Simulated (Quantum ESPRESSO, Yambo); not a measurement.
# Quasiparticle gap of WO3 (Pm-3m) in Yambo, part 2 of 3

Aim: the G0W0 gap of WO3 (Pm-3m) on PBEsol, step by step.

Quantum ESPRESSO 7.5 and Yambo 5.3.0; PBEsol and many-body steps on it, plane waves. Known limits of the many-body steps: not at the basis limit; no spin-orbit coupling; coarse k mesh.

So far. Step 2 (Ground state): The gap is indirect, with the least direct gap 1.05 eV higher. Step 3 (Bands along the symmetry lines): The gap is 0.585 eV, as in the run before at this level.

## Step 4: Empty states on the mesh, 4×4×4 mesh, 97 bands

Level of this step: DFT, PBEsol, plane waves, norm-conserving pseudopotentials (Quantum ESPRESSO).

The sums over transitions need many empty states on a uniform mesh; this step solves for them.

Contents of pw.in:

```
&control
  calculation = 'nscf'
  prefix = 'x'
  outdir = 'o'
  pseudo_dir = 'pseudo'
/
&system
  ibrav = 0
  nat = 4
  ntyp = 2
  ecutwfc = 72.0
  nbnd = 97
  force_symmorphic = .true.
/
&electrons
  conv_thr = 1e-9
  electron_maxstep = 80
  diago_full_acc = .true.
  diago_thr_init = 5e-6
/
ATOMIC_SPECIES
  W 183.84 W.upf
  O 15.999 O.upf
CELL_PARAMETERS angstrom
  3.8062047500 0.0000000000 0.0000000000
  0.0000000000 3.8062047500 0.0000000000
  0.0000000000 0.0000000000 3.8062047500
ATOMIC_POSITIONS crystal
  W 0.0000000000 0.0000000000 0.0000000000
  O 0.0000000000 0.0000000000 0.5000000000
  O 0.0000000000 0.5000000000 0.0000000000
  O 0.5000000000 0.0000000000 0.0000000000
K_POINTS automatic
  4 4 4 0 0 0
```

The run is started by

```bash
> OMP_NUM_THREADS=1 mpirun -n 4 pw.x -nk 4 -in pw.in > pw.out
```

Log:

```text
[banner, memory and clock lines left out]
Program PWSCF v.7.5 starts

     Atomic positions and unit cell read from directory:
     o/x.save/

     Message from routine setup:
     using ibrav=0 with symmetry is DISCOURAGED, use correct ibrav instead

     G-vector sticks info

     bravais-lattice index     =            0
     lattice parameter (alat)  =       7.1927  a.u.
     unit-cell volume          =     372.1115 (a.u.)^3
     number of atoms/cell      =            4
     number of atomic types    =            2
     number of electrons       =        32.00
     number of Kohn-Sham states=           97
     kinetic-energy cutoff     =      72.0000  Ry
     charge density cutoff     =     288.0000  Ry
     Exchange-correlation= PBESOL
                           (   1   4  10   8   0   0   0)

     celldm(1)=   7.192685  celldm(2)=   0.000000  celldm(3)=   0.000000
     celldm(4)=   0.000000  celldm(5)=   0.000000  celldm(6)=   0.000000

     crystal axes: (cart. coord. in units of alat)
               a(1) = (   1.000000   0.000000   0.000000 )
               a(2) = (   0.000000   1.000000   0.000000 )
               a(3) = (   0.000000   0.000000   1.000000 )

     reciprocal axes: (cart. coord. in units 2 pi/alat)
               b(1) = (  1.000000  0.000000  0.000000 )
               b(2) = (  0.000000  1.000000  0.000000 )
               b(3) = (  0.000000  0.000000  1.000000 )
     Pseudo is Norm-conserving + core correction, Zval = 14.0
     Generated using ONCVPSP code by D. R. Hamann
     Using radial grid of 1396 points,  8 beta functions with:
     Pseudo is Norm-conserving + core correction, Zval =  6.0
     Generated using ONCVPSP code by D. R. Hamann
     Using radial grid of  936 points,  5 beta functions with:
     W                14.00   183.84000     W ( 1.00)
     O                 6.00    15.99900     O ( 1.00)

     48 Sym. Ops., with inversion, found

   Cartesian axes

     site n.     atom                  positions (alat units)
         1        W      tau(   1) = (   0.0000000   0.0000000   0.0000000  )
         2        O      tau(   2) = (   0.0000000   0.0000000   0.5000000  )
         3        O      tau(   3) = (   0.0000000   0.5000000   0.0000000  )
         4        O      tau(   4) = (   0.5000000   0.0000000   0.0000000  )

     number of k points=    10
                       cart. coord. in units 2pi/alat
        k(    1) = (   0.0000000   0.0000000   0.0000000), wk =   0.0312500
        k(    2) = (   0.0000000   0.0000000   0.2500000), wk =   0.1875000
        k(    3) = (   0.0000000   0.0000000  -0.5000000), wk =   0.0937500
[...]
k(    9) = (   0.2500000  -0.5000000  -0.5000000), wk =   0.1875000
        k(   10) = (  -0.5000000  -0.5000000  -0.5000000), wk =   0.0312500

     Dense  grid:    30839 G-vectors     FFT dimensions: (  40,  40,  40)

     The potential is recalculated from file :
     o/x.save/charge-density

     Starting wfcs are   22 randomized atomic wfcs +   75 random wfcs

     Band Structure Calculation

     End of band structure calculation

          k = 0.0000 0.0000 0.0000 (  3887 PWs)   bands (ev):

   -68.8568 -33.0498 -33.0498 -33.0498 -12.3874 -11.5730 -11.5730   2.8090
     2.8090   2.8090   4.7542   4.7542   4.7542   4.8787   4.8787   4.8787
     6.5158   6.5158   6.5158  11.5515  11.5515  12.7084  20.2008  20.2241
[...]
74.8512

          k = 0.0000 0.0000 0.2500 (  3851 PWs)   bands (ev):

[...]
73.8958

          k = 0.0000 0.0000-0.5000 (  3868 PWs)   bands (ev):

[...]
65.3754  65.3754  66.3446  67.8322  67.9858  69.3213  69.3784  69.3784
    70.4603  70.4603  72.5581  72.5581  73.2721  73.7940  74.6671  74.8628
    74.8630

          k = 0.0000 0.2500 0.2500 (  3824 PWs)   bands (ev):

     [... further k-points ...]

     highest occupied, lowest unoccupied level (ev):     5.9305    6.5158

     XML data file, pseudopotentials, collected wavefunctions
```

Elapsed: 11 s, on 4 MPI ranks of Arm Neoverse V1, shared host; peak memory 0.33 GiB.

Numbers from this step:

```yaml
gap: 0.5853 eV
k_of_the_valence_top: -0.5, -0.5, -0.5
k_of_the_conduction_bottom: 0, 0, 0
least_direct_gap: 1.637 eV
k_points_computed: 10
lowest_point_of_the_top_converged_band_above_the_valence_top: 67.9653 eV
```

On this mesh the gap is 0.585 eV.

## Step 5: Conversion and set-up

This step: Yambo 5.3.0; conversion and set-up on PBEsol, plane waves, norm-conserving pseudopotentials.

The states are converted to the many-body program's format and the q mesh is built.

The run is started by

```bash
> (cd o/x.save; p2y > p2y.log; mv SAVE ../..); yambo > setup.log
```

Log:

```text
 Yambo, version 5.3.0

 [02] CORE Variables Setup
 =========================

  [02.01] Unit cells
  ==================

  Cell kind             :  CUB
  Atoms in the cell     :  W  O
  number of W  atoms    :  1
  number of O  atoms    :  3

  List of atomic masses
  Mass of W     :  183.8400
  Mass of O     :  15.99900

  List of atomic coordinates    : [cc]
  W1       :  0.000000  0.000000  0.000000  order 1
  O1       :  0.000000  0.000000  3.596342  order 2
  O2       :  0.000000  3.596342  0.000000  order 3
  O3       :  3.596342  0.000000  0.000000  order 4

  Alat factors          :  7.192685  7.192685  7.192685 [a.u.]
  Direct lattice volume :  372.1115 [a.u.]
  Direct lattice vectors:  A[ 1 ]  A[ 2 ]  A[ 3 ]
   A[ 1 ]:  1.000000  0.000000  0.000000  [iru]
   7.192685  0.000000  0.000000  [cc]
   A[ 2 ]:  0.000000  1.000000  0.000000  [iru]
   0.000000  7.192685  0.000000  [cc]
   A[ 3 ]:  0.000000  0.000000  1.000000  [iru]
   0.000000  0.000000  7.192685  [cc]

  Recip. lattice volume :  0.666602 [a.u.]
  Recip. lattice vectors:  B[ 1 ]  B[ 2 ]  B[ 3 ]
   B[ 1 ]:  1.000000  0.000000  0.000000  [iku]
   0.873552  0.000000  0.000000  [cc]
   B[ 2 ]:  0.000000  1.000000  0.000000  [iku]
   0.000000  0.873552  0.000000  [cc]
   B[ 3 ]:  0.000000  0.000000  1.000000  [iku]
   0.000000  0.000000  0.873552  [cc]

  [02.02] Symmetries
  ==================

  Inversion symmetry    : yes
  Spatial inversion     : yes
  Inversion index       :  25
  K-space Time-reversal : no
  Magnetic symmetries   : no
  Group table correct   : yes
  Symmetries units      :  [cc]

   [S  1]:  1.000000  0.000000  0.000000  0.000000  1.000000  0.000000  0.000000  0.000000  1.000000
   [S  2]: -1.000000  0.000000  0.000000  0.000000 -1.000000  0.000000  0.000000  0.000000  1.000000
   [S  3]: -1.000000  0.000000  0.000000  0.000000  1.000000  0.000000  0.000000  0.000000 -1.000000
[...]
[... 36 further rows ...]
   [S 47]:  0.000000  1.000000  0.000000  0.000000  0.000000 -1.000000  1.000000  0.000000  0.000000
   [S 48]:  0.000000 -1.000000  0.000000  0.000000  0.000000  1.000000  1.000000  0.000000  0.000000

  [02.03] Reciprocal space
  ========================

  nG shells         :   317
  nG charge         :  30839
  nG WFs            :   4929
  nC WFs            :   3887
  G-vecs. in first 31 shells:  [ Number ]
     1    7   19   27   33   57   81   93  123
    147   171   179   203   251   257   305   341   365
    389   437   461   485   515   587   619   691   739
    751   799   847   895
  ...
  Shell energy in first 31 shells:  [ mHa ]
    0.00000      381.547      763.093      1144.64      1526.19      1907.73      2289.28      3052.37      3433.92
    3815.47      4197.01      4578.56      4960.11      5341.65      6104.75      6486.29      6867.84      7249.39
[...]
BZ  K-points                                      :   64

  K/Q-points units:
  rlu = crystal or reduced units; cc = cartesian coordinates; iku = interal k-units

  K [ 1]         [rlu]:  0.000000  0.000000  0.000000
         WF components:   3887
  K [ 2]         [rlu]:  0.000000  0.000000  0.250000
         WF components:   3851
  K [ 3]         [rlu]:  0.000000  0.000000 -0.500000
         WF components:   3868
[...]
K [ 8]         [rlu]:  0.250000  0.250000 -0.500000
[...]
K [ 9]         [rlu]:  0.250000 -0.500000 -0.500000
         WF components:   3832
  K [10]         [rlu]: -0.500000 -0.500000 -0.500000
         WF components:   3840

  [02.05] Energies & Occupations
  ==============================

  [X] === General ===
  [X] Electronic Temperature                        :  0.000000  0.000000 [eV K]
  [X] Bosonic    Temperature                        :  0.000000  0.000000 [eV K]
  [X] Finite Temperature mode                       : no
  [X] El. density                                   :  0.58033E+24 [cm-3]
  [X] Fermi Level                                   :  5.930474 [eV]

  [X] === Gaps and Widths ===
  [X] Conduction Band Min                           :  0.585310 [eV]
  [X] Valence Band Max                              :  0.000000 [eV]
  [X] Filled Bands                                  :  16
  [X] Empty Bands                                   :   17   97
  [X] Direct Gap                                    :  1.637047 [eV]
  [X] Direct Gap localized at k                     :  1
  [X] Indirect Gap                                  :  0.585310 [eV]
  [X] Indirect Gap between kpts                     :  10   1
  [X] Last valence band width                       :  1.084427 [eV]
  [X] 1st conduction band width                     :  4.925426 [eV]

  E @ K [ 1]:  [eV]
  -74.78727 -38.98028 -38.98028 -38.98028 -18.31790 -17.50351 -17.50351  -3.12149
  -3.121487 -3.121487 -1.176280 -1.176280 -1.176280 -1.051737 -1.051737 -1.051737
    0.58531   0.58531   0.58531   5.62098   5.62098   6.77797  14.27037  14.29366
[...]
occ @ K [ 1]
[...]
E @ K [ 2]:  [eV]
[...]
occ @ K [ 2]
[...]
E @ K [ 3]:  [eV]
[...]
occ @ K [ 3]
[...]
E @ K [ 8]:  [eV]
[...]
occ @ K [ 8]
[...]
E @ K [ 9]:  [eV]
[...]
occ @ K [ 9]
[...]
E @ K [10]:  [eV]
[...]
occ @ K [10]
[...]
0.000000  0.000000  0.000000  0.000000  0.000000  0.000000  0.000000  0.000000
   0.000000  0.000000  0.000000  0.000000  0.000000  0.000000  0.000000  0.000000

 [03] Transferred momenta grid and indexing
 ==========================================

 IBZ Q-points                                      :  10
 BZ  Q-points                                      :   64

 K/Q-points units:
 rlu = crystal or reduced units; cc = cartesian coordinates; iku = interal k-units

 Q [ 1]         [rlu]:  0.000000  0.000000  0.000000
 Q [ 2]         [rlu]:  0.000000  0.000000  0.250000
 Q [ 3]         [rlu]:  0.000000  0.000000 -0.500000
[...]
Q [ 8]         [rlu]:  0.250000  0.250000 -0.500000
 Q [ 9]         [rlu]:  0.250000 -0.500000 -0.500000
 Q [10]         [rlu]: -0.500000 -0.500000 -0.500000

  [03.01] X indexes
  =================

   [03.01.01] Sigma indexes
   ========================

 [06] Game Over & Game summary
```

(Continued in part 3 of 3.)

[Paths, hosts, dates, memory and timing lines, banners, echoed tables and standing remarks are left out of the program output.]

[Logs are printed without paths, hosts, clocks, repeated set-up lines and the standing remarks that a program may print on its own settings, such as how far it seeks lower states.]

[Runs of the session that timed out or met a known fault of the program may be left out.]

[Hosts, paths, dates, database ids (printed as entryN), source tags and the programs' standing remarks are cut or masked in the printed files.]
